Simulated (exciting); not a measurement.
# O K-edge absorption of Sr2HfO4, all-electron BSE, part 2 of 3

Aim: the O K absorption edge of Sr2HfO4 with the electron–hole interaction treated explicitly, and what each term of the kernel does.

exciting sodium; X-ray absorption, core-level Bethe-Salpeter equation, exchange and statically screened direct term, Tamm-Dancoff, all-electron LAPW+lo LDA.

So far. Step 3 (A richer basis for the empty states): Against the first ground state the total energy moves by -6 meV an atom and the gap by 0.00 eV.

### Step 4. Screening, kernels and BSE for O atom 6

The absorber has 2 Hf at 2.04 Å (linear, site symmetry mmm).

The input, input.xml:

```
<input>
  <title>Sr2HfO4</title>
  <structure speciespath="." autormt="false" epslat="1.0e-5">
    <crystal>
      <basevect>-3.8536678973 3.8536678973 12.0430553840</basevect>
      <basevect>3.8536678973 -3.8536678973 12.0430553840</basevect>
      <basevect>3.8536678973 3.8536678973 -12.0430553840</basevect>
    </crystal>
    <species speciesfile="Hf.xml" rmt="2.167">
      <atom coord="0.0000000000 0.0000000000 0.0000000000"/>
    </species>
    <species speciesfile="Sr.xml" rmt="2.384">
      <atom coord="0.3526754700 0.3526754700 0.0000000000"/>
      <atom coord="0.6473245300 0.6473245300 0.0000000000"/>
    </species>
    <species speciesfile="O.xml" rmt="1.571">
      <atom coord="0.1636993100 0.1636993100 0.0000000000"/>
      <atom coord="0.8363006900 0.8363006900 0.0000000000"/>
      <atom coord="0.0000000000 0.5000000000 0.5000000000"/>
      <atom coord="0.5000000000 0.0000000000 0.5000000000"/>
    </species>
  </structure>
  <groundstate do="skip" xctype="LDA_PW" ngridk="3 3 5" rgkmax="6.5" gmaxvr="14" nempty="8" swidth="0.001" maxscl="100" epsengy="1e-5"/>
  <xs xstype="BSE" ngridk="3 3 3" ngridq="3 3 3" vkloff="0.097 0.273 0.493" rgkmax="6.5" nempty="55" gqmax="3" lmaxapwwf="5" lmaxemat="2" broad="0.01654" tevout="true">
    <energywindow intv="18.061 19.678" points="439"/>
    <screening screentype="full" nempty="82"/>
    <BSE xas="true" xasspecies="3" xasatom="3" xasedge="K" bsetype="singlet" nstlxas="1 51"/>
    <qpointset>
      <qpoint>0 0 0</qpoint>
    </qpointset>
    <plan>
      <doonly task="xsgeneigvec"/>
      <doonly task="writepmatxs"/>
      <doonly task="scrgeneigvec"/>
      <doonly task="scrwritepmat"/>
      <doonly task="screen"/>
      <doonly task="scrcoulint"/>
      <doonly task="exccoulint"/>
    </plan>
  </xs>
</input>
```

The input, input.xml for the last start (plan only):

```
  <plan>
    <doonly task="bse"/>
  </plan>
```

The run is started by

```
$ OMP_NUM_THREADS=1 mpirun -n 4 exciting
$ OMP_NUM_THREADS=4 exciting
```

Numbers of over 12 decimals in the logs are rounded to 6 here.

What it wrote:

```text
| EXCITING SODIUM started for task xsgeneigvec ( 301)                          =
One-shot GS runs for BSE calculations
One-shot GS runs for k+qmt/2 grids
Info(xsgeneigvec): Generating eigenvectors for Q-point      1
Info(xsgeneigvec): Generation of eigenvectors finished
| EXCITING SODIUM started for task writepmatxs ( 320)                          =
Info(writepmatxs): Momentum matrix elements finished
| EXCITING SODIUM started for task scrgeneigvec ( 401)                         =
One-shot GS runs for BSE calculations
One-shot GS runs for k+qmt/2 grids
Info(xsgeneigvec): Generating eigenvectors for Q-point      1
Using screening GS parameters.
Info(xsgeneigvec): Generation of eigenvectors finished
| EXCITING SODIUM started for task scrwritepmat ( 420)                         =
Info(writepmatxs): Momentum matrix elements finished
Info(scrwritepmat): Momentum matrix elements for screening finished
| EXCITING SODIUM started for task screen ( 430)                               =
Info(screenlauncher): Calculating screening for unshifted q-grid.
Info(screenlauncher): Number of q points:       6
Info(screenlauncher): lowest (partially)  unoccupied state:     36
Info(screenlauncher): highest (partially) occupied state  :     35
Info(screenlauncher): number of occupied states considered:   35
Info(screenlauncher): number of unoccupied states considered:   83
Info(screenlauncher): Starting loop over q-points
Info(screenlauncher): Screening for unshifted q-grid finished
Info(screenlauncher): Screening finished
| EXCITING SODIUM started for task scrcoulint ( 440)                           =
Info(scrcoulintlauncher): Setting up screened Coulomb interaction matrix W.
Info(scrcoulintlauncher): Using momentum transfer vectors from list :   1 to  1
Info(scrcoulintlauncher): Calculating screened Coulomb interaction matrix W
Info(scrcoulintlauncher): Momentum transfer list index: iqmt=  1
Info(scrcoulintlauncher): Momentum transfer: vqmtl=   0.000   0.000   0.000
Info(scrcoulintlauncher): Calculating RR block of W
Info(scrcoulint): Inspecting occupations...
Info(setranges_modxs): Number of non-reduced k-points:       27
Info(setranges_modxs): Number of states considered:       91
Info(setranges_modxs): Number of (partially) occupied states:        2
Info(setranges_modxs): Highest (partially) occupied states:       35
Info(setranges_modxs): Number of (partially) unoccupied states:       56
Info(setranges_modxs): Lowest (partially) unoccupied states:       36
Info(scrcoulint): Selecting transitions...
Info(select_transitions): Inspecting transitions in the  band interval:
  lowest occupied state:   1
  highest occupied state:   2
  lowest unoccupied state:  36
  highest unoccupied state:  86
  Opening gap with a scissor of:      0.000/H      0.000/eV
Info(select_transitions): Number of participating transitions:    2754
Info(scrcoulint): Size of file SCCLI will be about     0.058602 GB
Info(scrcoulint): Using q-grid
Info(scrcoulint): Number of reduced q-points:      6
Info(scrcoulint): Number of non-reduced q-points:     27
Info(scrcoulint): Calculating W(G1,G2,qr) fourier coefficients
Info(scrcoulint): Calculating W matrix elements
Info(scrcoulintlauncher): Screened coulomb interaction finished for iqmt=   1
| EXCITING SODIUM started for task exccoulint ( 441)                           =
Info(exccoulintlauncher): Setting up exchange interaction matrix V.
Info(exccoulintlauncher): Using momentum transfer vectors from list :   1 to  1
Info(exccoulintlauncher):Calculating exchange interaction matrix V
Info(exccoulintlauncher): Momentum transfer list index: iqmt=  1
Info(exccoulintlauncher): Momentum transfer: vqmtl=   0.000   0.000   0.000
Info(exccoulintlauncher): Calculating RR block of V
Info(exccoulint): Inspecting occupations...
Info(setranges_modxs): Number of non-reduced k-points:       27
Info(setranges_modxs): Number of states considered:       91
Info(setranges_modxs): Number of (partially) occupied states:        2
Info(setranges_modxs): Highest (partially) occupied states:       35
Info(setranges_modxs): Number of (partially) unoccupied states:       56
Info(setranges_modxs): Lowest (partially) unoccupied states:       36
Info(exccoulint): Selecting transitions...
Info(select_transitions): Inspecting transitions in the  band interval:
  lowest occupied state:   1
  highest occupied state:   2
  lowest unoccupied state:  36
  highest unoccupied state:  86
  Opening gap with a scissor of:      0.000/H      0.000/eV
Info(select_transitions): Number of participating transitions:    2754
Info(exccoulint): Size of file EXCLI will be about     0.058602 GB
Info(exccoulint): Generating plane wave matrix elements for momentum transfer iqmt=   1
  Timing (in seconds)	   :     752.003
Info(exccoulint): Generating V matrix elements
Info(exccoulint): Zeroing Coulomb potential at G+qmt index:  1
Info(exccoulintlauncher): Exchange interaction finished for iqmt=   1
| EXCITING SODIUM started for task bse ( 445)                                  =
Info(bselauncher): Init time:    2.291778
Info(bselauncher): Setting up and diagonalizing BSE Hamiltonian.
Info(bselauncher): Using momentum transfer vectors from list :   1 to  1
Info(bselauncher): Distributing qmt-points over   1 processes.
Info(bselauncher): BSE type: singlet
Info(bselauncher): Momentum transfer list index: iqmt=  1
Info(bselauncher): Momentum transfer: vqmtl=   0.000   0.000   0.000
Info(bse): Inspecting occupations...
Info(setranges_modxs): Number of non-reduced k-points:       27
Info(setranges_modxs): Number of states considered:       91
Info(setranges_modxs): Number of (partially) occupied states:        2
Info(setranges_modxs): Highest (partially) occupied states:       35
Info(setranges_modxs): Number of (partially) unoccupied states:       56
Info(setranges_modxs): Lowest (partially) unoccupied states:       36
Info(select_transitions): Inspecting transitions in the  band interval:
  lowest occupied state:   1
  highest occupied state:   2
  lowest unoccupied state:  36
  highest unoccupied state:  86
  Opening gap with a scissor of:      0.000/H      0.000/eV
Info(select_transitions): Number of participating transitions:    2754
Info(bse): Selecting transitions...
Info(bse):bsegap (eV):   504.035150
Info(bse): Assembling BSE matrix
  RR/RA blocks of global BSE-Hamiltonian:
  Size of the Hamiltonian:    2754
  Number of k-points:      27
  Distributing matrix to   1 processes
  Local matrix shape   2754 x  2754
Info(bse): max local RAM needed for BSE matrices ~     0.113018 GB
Info(setup_bse_block): Setting up RR part of hamiltonian
Info(setup_bse_block): Singlet spin state
Info(bse): Diagonalizing RR Hamiltonian (TDA)
Info(bse): Invoking Lapack routine ZHEEVR
      2754 eigen solutions found in the interval:
         i1=       1 i2=    2754
Info(bse): Writing excition energies and oscillator strengths to text file.
Info(makespectrum_dist): Making spectrum using formula for coupling with time reversed AR basis.
Info(makespectrum_dist): Using formalism for vanishing momentum transfer.
Info(writederived): Writing quantities derived from the macroscopic dielectric function.
Info(bselauncher): Spectrum finished for iqmt=  1
Info(bselauncher): All done for BSE type singlet
```

It took 39 min on 4 MPI ranks of Intel Xeon at 2.70GHz, shared host.

Wall time by task: xsgeneigvec 29 s, writepmatxs 17 s, scrgeneigvec 27 s, scrwritepmat 16 s, screen 8.6 min, scrcoulint 15 min, exccoulint 13 min, bse 29 s.

The O K spectrum of O atom 6 (energy from the Kohn–Sham onset, core level to the lowest empty state found on the meshes used, 503.47 eV; the ground-state mesh sets it, and the shifted mesh has its lowest transition 0.56 eV above it; Im ε scaled to the maximum of the singlet run; cut below the end of the band set):

```csv
E (eV),isotropic,ε ⊥ c,ε ∥ c
-4.0,0.02,0.02,0.02
-3.5,0.02,0.02,0.03
-3.0,0.03,0.02,0.03
-2.5,0.04,0.03,0.05
-2.0,0.05,0.04,0.06
-1.5,0.08,0.07,0.10
-1.0,0.14,0.12,0.17
-0.5,0.30,0.27,0.37
0.0,0.72,0.60,0.97
0.5,0.66,0.44,1.11
1.0,0.50,0.39,0.72
1.5,0.47,0.39,0.63
2.0,0.45,0.39,0.59
2.5,0.49,0.46,0.53
3.0,0.39,0.41,0.35
3.5,0.29,0.30,0.28
4.0,0.26,0.27,0.24
4.5,0.25,0.28,0.19
5.0,0.28,0.33,0.18
5.5,0.38,0.48,0.17
6.0,0.46,0.58,0.21
6.5,0.30,0.36,0.18
7.0,0.26,0.31,0.17
7.5,0.32,0.39,0.18
8.0,0.31,0.38,0.15
8.5,0.25,0.31,0.13
9.0,0.27,0.33,0.14
9.5,0.25,0.30,0.15
10.0,0.20,0.22,0.15
10.5,0.16,0.19,0.11
11.0,0.13,0.14,0.10
11.5,0.11,0.10,0.11
12.0,0.10,0.09,0.14
12.5,0.10,0.09,0.13
13.0,0.09,0.08,0.11
13.5,0.08,0.08,0.10
14.0,0.09,0.08,0.09
14.5,0.11,0.11,0.11
15.0,0.13,0.12,0.13
15.5,0.13,0.13,0.13
16.0,0.12,0.12,0.12
16.5,0.13,0.13,0.12
17.0,0.13,0.11,0.16
17.5,0.13,0.10,0.18
18.0,0.13,0.09,0.20
18.5,0.12,0.08,0.19
19.0,0.11,0.08,0.18
19.5,0.09,0.06,0.16
20.0,0.07,0.05,0.12
20.5,0.07,0.05,0.10
21.0,0.07,0.05,0.09
21.5,0.07,0.06,0.09
22.0,0.07,0.06,0.08
22.5,0.07,0.06,0.09
```

Maxima (height): 0.2 eV (0.80), 2.4 eV (0.49), 5.8 eV (0.47), 7.7 eV (0.33), 9.1 eV (0.27), 15.4 eV (0.13) and 17.5 eV (0.13).

The Hamiltonian has 2754 rows. The lowest groups of eigenvalues and the brightest ones, on the scale above (the program counts from the shifted mesh's onset, 0.56 eV higher). Core spinors bring spin-forbidden partners, so dark means forbidden by spin or by symmetry, and the shifted mesh splits states that symmetry would keep together:

```csv
energy (eV),states within 10 meV,relative strength
-0.569,2,0.075
-0.146,2,2.7e-4
0.018,2,0.023
0.031,2,0.12
0.068,1,dark
0.099,2,0.90
0.120,3,1.00
0.307,2,0.28
2.412,4,0.23
5.721,2,0.25
5.985,1,0.42
7.717,1,0.21
```

### Step 5. Screening, kernels and BSE for O atom 4

The absorber has 1 Hf at 2.09 Å and 1 Sr at 2.41 Å (linear, site symmetry 4mm). The screening of the first site is kept.

Changes to input.xml since step 4:

```diff
@@ -24,5 +24,5 @@
   <xs xstype="BSE" ngridk="3 3 3" ngridq="3 3 3" vkloff="0.097 0.273 0.493" rgkmax="6.5" nempty="55" gqmax="3" lmaxapwwf="5" lmaxemat="2" broad="0.01654" tevout="true">
-    <energywindow intv="18.061 19.678" points="439"/>
+    <energywindow intv="18.044 19.661" points="439"/>
     <screening screentype="full" nempty="82"/>
-    <BSE xas="true" xasspecies="3" xasatom="3" xasedge="K" bsetype="singlet" nstlxas="1 51"/>
+    <BSE xas="true" xasspecies="3" xasatom="1" xasedge="K" bsetype="singlet" nstlxas="1 51"/>
     <qpointset>
@@ -31,7 +31,3 @@
     <plan>
-      <doonly task="xsgeneigvec"/>
       <doonly task="writepmatxs"/>
-      <doonly task="scrgeneigvec"/>
-      <doonly task="scrwritepmat"/>
-      <doonly task="screen"/>
       <doonly task="scrcoulint"/>
```

The input, input.xml for the last start (plan only):

```
  <plan>
    <doonly task="bse"/>
  </plan>
```

What it wrote:

```text
| EXCITING SODIUM started for task writepmatxs ( 320)                          =
Info(writepmatxs): Momentum matrix elements finished
| EXCITING SODIUM started for task scrcoulint ( 440)                           =
Info(scrcoulintlauncher): Setting up screened Coulomb interaction matrix W.
Info(scrcoulintlauncher): Using momentum transfer vectors from list :   1 to  1
Info(scrcoulintlauncher): Calculating screened Coulomb interaction matrix W
Info(scrcoulintlauncher): Momentum transfer list index: iqmt=  1
[...]
Info(setup_bse_block): Setting up RR part of hamiltonian
Info(setup_bse_block): Singlet spin state
Info(bse): Diagonalizing RR Hamiltonian (TDA)
Info(bse): Invoking Lapack routine ZHEEVR
      2754 eigen solutions found in the interval:
         i1=       1 i2=    2754
Info(bse): Writing excition energies and oscillator strengths to text file.
Info(makespectrum_dist): Making spectrum using formula for coupling with time reversed AR basis.
Info(makespectrum_dist): Using formalism for vanishing momentum transfer.
Info(writederived): Writing quantities derived from the macroscopic dielectric function.
Info(bselauncher): Spectrum finished for iqmt=  1
Info(bselauncher): All done for BSE type singlet
```

Run time: 27 min. Hardware: 4 MPI ranks.

Wall time by task: writepmatxs 19 s, scrcoulint 13 min, exccoulint 13 min, bse 26 s.

The O K spectrum of O atom 4 (energy from the Kohn–Sham onset, core level to the lowest empty state found on the meshes used, 502.99 eV; the ground-state mesh sets it, and the shifted mesh has its lowest transition 0.56 eV above it; Im ε scaled to the maximum of the singlet run; cut below the end of the band set):

```csv
E (eV),isotropic,ε ⊥ c,ε ∥ c
-4.0,0.02,0.03,0.01
-3.5,0.02,0.03,0.01
-3.0,0.03,0.04,0.01
-2.5,0.04,0.06,0.02
-2.0,0.06,0.08,0.02
-1.5,0.10,0.13,0.03
-1.0,0.18,0.25,0.04
-0.5,0.44,0.62,0.07
0.0,0.96,1.39,0.11
0.5,0.75,1.05,0.15
1.0,0.47,0.61,0.21
1.5,0.41,0.48,0.28
2.0,0.42,0.44,0.37
2.5,0.45,0.45,0.46
3.0,0.40,0.41,0.40
3.5,0.33,0.32,0.34
4.0,0.29,0.26,0.34
4.5,0.28,0.21,0.40
5.0,0.31,0.17,0.59
5.5,0.31,0.14,0.64
6.0,0.29,0.13,0.60
6.5,0.30,0.12,0.67
7.0,0.27,0.11,0.60
7.5,0.22,0.11,0.44
8.0,0.19,0.13,0.32
8.5,0.17,0.14,0.25
9.0,0.17,0.15,0.21
9.5,0.17,0.16,0.20
10.0,0.16,0.14,0.19
10.5,0.14,0.13,0.18
11.0,0.12,0.11,0.13
11.5,0.10,0.09,0.11
12.0,0.11,0.09,0.13
12.5,0.12,0.10,0.16
13.0,0.12,0.10,0.17
13.5,0.13,0.13,0.13
14.0,0.15,0.17,0.09
14.5,0.18,0.23,0.08
15.0,0.22,0.29,0.07
15.5,0.18,0.24,0.07
16.0,0.15,0.19,0.07
16.5,0.13,0.16,0.07
17.0,0.12,0.14,0.07
17.5,0.12,0.14,0.09
18.0,0.13,0.15,0.10
18.5,0.13,0.14,0.10
19.0,0.12,0.12,0.10
19.5,0.10,0.11,0.08
20.0,0.10,0.11,0.08
20.5,0.09,0.10,0.08
21.0,0.08,0.08,0.09
21.5,0.07,0.07,0.09
22.0,0.08,0.07,0.10
22.5,0.09,0.08,0.11
```

Maxima (height): 0.1 eV (1.00), 2.6 eV (0.46), 5.3 eV (0.32), 6.6 eV (0.31) and 15.0 eV (0.22).

The Hamiltonian has 2754 rows. The lowest groups of eigenvalues and the brightest ones, on the scale above (the program counts from the shifted mesh's onset, 0.56 eV higher). Core spinors bring spin-forbidden partners, so dark means forbidden by spin or by symmetry, and the shifted mesh splits states that symmetry would keep together:

```csv
energy (eV),states within 10 meV,relative strength
-0.282,2,0.030
-0.218,2,0.075
-0.138,1,dark
-0.123,1,0.49
-0.097,1,dark
-0.077,1,0.68
0.073,1,0.40
0.084,1,0.44
0.119,1,1.00
0.152,1,0.94
0.437,2,0.21
```

### Step 6. Independent particles

Changes to input.xml since step 5:

```diff
@@ -26,3 +26,3 @@
     <screening screentype="full" nempty="82"/>
-    <BSE xas="true" xasspecies="3" xasatom="1" xasedge="K" bsetype="singlet" nstlxas="1 51"/>
+    <BSE xas="true" xasspecies="3" xasatom="1" xasedge="K" bsetype="IP" nstlxas="1 51"/>
     <qpointset>
@@ -31,5 +31,3 @@
     <plan>
-      <doonly task="writepmatxs"/>
-      <doonly task="scrcoulint"/>
-      <doonly task="exccoulint"/>
+      <doonly task="bse"/>
     </plan>
```

The run is started by

```
$ OMP_NUM_THREADS=4 exciting
```

What it wrote:

```text
| EXCITING SODIUM started for task bse ( 445)                                  =
Info(bselauncher): Init time:    2.914025
Info(bselauncher): Setting up and diagonalizing BSE Hamiltonian.
Info(bselauncher): Using momentum transfer vectors from list :   1 to  1
Info(bselauncher): Distributing qmt-points over   1 processes.
Info(bselauncher): BSE type: IP
Info(bselauncher): Momentum transfer list index: iqmt=  1
Info(bselauncher): Momentum transfer: vqmtl=   0.000   0.000   0.000
Info(bse): Inspecting occupations...
Info(setranges_modxs): Number of non-reduced k-points:       27
[...]
highest unoccupied state:  86
  Opening gap with a scissor of:      0.000/H      0.000/eV
Info(select_transitions): Number of participating transitions:    2754
Info(bse): Selecting transitions...
Info(bse):bsegap (eV):   503.555774
Info(bse): IP requested, nothing much to do
Info(bse): Writing excition energies and oscillator strengths to text file.
Info(makespectrum_dist): Making spectrum using formula for coupling with time reversed AR basis.
Info(makespectrum_dist): Using formalism for vanishing momentum transfer.
Info(writederived): Writing quantities derived from the macroscopic dielectric function.
Info(bselauncher): Spectrum finished for iqmt=  1
Info(bselauncher): All done for BSE type IP
```

Run time: 4.5 s. Hardware: 4 threads.

Maxima (height): 2.5 eV (0.36), 4.2 eV (0.48), 8.7 eV (0.35), 16.5 eV (0.24) and 19.4 eV (0.19); 1 lower ones aren't listed. Against the singlet run the r.m.s. difference is 71 %. Moving the earlier curve by +2.4 eV leaves 40 %. The highest maximum lies at 4.2 eV (0.48), against 0.1 eV (1.00).

### Step 7. Exchange alone

Changes to input.xml since step 6:

```diff
@@ -26,3 +26,3 @@
     <screening screentype="full" nempty="82"/>
-    <BSE xas="true" xasspecies="3" xasatom="1" xasedge="K" bsetype="IP" nstlxas="1 51"/>
+    <BSE xas="true" xasspecies="3" xasatom="1" xasedge="K" bsetype="RPA" nstlxas="1 51"/>
     <qpointset>
```

The run is started by

```
$ OMP_NUM_THREADS=4 exciting
```

What it wrote:

```text
| EXCITING SODIUM started for task bse ( 445)                                  =
Info(bselauncher): Init time:    2.725743
Info(bselauncher): Setting up and diagonalizing BSE Hamiltonian.
Info(bselauncher): Using momentum transfer vectors from list :   1 to  1
Info(bselauncher): Distributing qmt-points over   1 processes.
Info(bselauncher): BSE type: RPA
Info(bselauncher): Momentum transfer list index: iqmt=  1
Info(bselauncher): Momentum transfer: vqmtl=   0.000   0.000   0.000
Info(bse): Inspecting occupations...
Info(setranges_modxs): Number of non-reduced k-points:       27
[...]
Info(setup_bse_block): Setting up RR part of hamiltonian
Info(setup_bse_block): Using RPA approximation
Info(bse): Diagonalizing RR Hamiltonian (TDA)
Info(bse): Invoking Lapack routine ZHEEVR
      2754 eigen solutions found in the interval:
         i1=       1 i2=    2754
Info(bse): Writing excition energies and oscillator strengths to text file.
Info(makespectrum_dist): Making spectrum using formula for coupling with time reversed AR basis.
Info(makespectrum_dist): Using formalism for vanishing momentum transfer.
Info(writederived): Writing quantities derived from the macroscopic dielectric function.
Info(bselauncher): Spectrum finished for iqmt=  1
Info(bselauncher): All done for BSE type RPA
```

Elapsed: 27 s, on 4 threads.

Maxima (height): 2.6 eV (0.34), 4.3 eV (0.48), 8.9 eV (0.35), 16.5 eV (0.24) and 19.4 eV (0.19); 1 lower ones aren't listed. The spectrum differs from the independent-particle run by 3 % r.m.s.

(Continued in part 3 of 3.)

[Banner, clock and machine lines of the logs are left out without a mark of their own.]

[Logs are printed without paths, hosts, clocks, repeated set-up lines and the standing remarks that a program may print on its own settings, such as how far it seeks lower states.]

[Hosts, paths, dates, database ids (printed as entryN), source tags and the programs' standing remarks are cut or masked in the printed files.]
